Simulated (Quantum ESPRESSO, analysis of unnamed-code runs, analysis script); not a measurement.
## How much does a low cutoff cost V_O in Al2O3 (R-3c)? (Quantum ESPRESSO)

The cell holds 79 atoms: 32 Al and 47 O. Its edges and angles: a = 10.328 Å, b = 10.328 Å, c = 10.328 Å, α = 55.4°, β = 55.4°, γ = 55.4°. It derives from Al2O3 (space group R-3c). Nearest the centre at fractional (0.625, 0.278, 0.472): Al2 at 2.16 Å, Al41 at 2.16 Å, Al53 at 2.17 Å, Al52 at 2.17 Å, O16 at 2.43 Å, O79 at 2.43 Å, O18 at 2.57 Å, O57 at 2.57 Å. The cell carries charge +2.

```
method                                   : Quantum ESPRESSO plane-wave DFT, PBEsol, GBRV 1.5 PBEsol potentials; relaxation of all atoms of a defect supercell at fixed charge in a uniform background (and 2 further levels or steps)
program                                  : Quantum ESPRESSO 7.5 and analysis script
settings of one run                      : k points one point (1/4, 1/4, 1/4), cutoff 367.354 eV, 192 bands, potential files Al: al_pbesol_v1.uspp.F.UPF, O: o_pbesol_v1.2.uspp.F.UPF, valence Al: 3.0, O: 6.0 e, potential kinds Al: us, O: us, strain 0.0035 linear, eps taken at zero strain, pp set GBRV 1.5 PBEsol, ecut scale 0.6, cell from relaxed with Quantum ESPRESSO at this level in an earlier run
cost                                     : 6 runs, 35 min in all on 4 MPI ranks of Arm Neoverse V2, shared host (the runs of this entry)
notes                                    : The cell carries charge +2 in a uniform background. The program’s warnings: negative rho. Keep in mind: one k-point off the zone centre stands for the whole zone; PBEsol makes the gap too small and tends to spread out bound carriers.
difference in the gap                    : 0.052 eV
largest difference in a level            : 0.000 eV
largest difference in a formation energy : 0.015 eV
```

The corrected levels differ by at most 0.000 eV, the gaps by 0.052 eV and the formation energies by 0.015 eV. The cutoff of 27 Ry gives (+2/+1) at 2.40 and (+1/0) at 2.79 eV above the valence top, in a gap of 5.81 eV (charges 0 to +2 were run).

[Logs are printed without paths, hosts, clocks, repeated set-up lines and the standing remarks that a program may print on its own settings, such as how far it seeks lower states.]

[Hosts, paths, dates, database ids (printed as entryN), source tags and the programs' standing remarks are cut or masked in the printed files.]
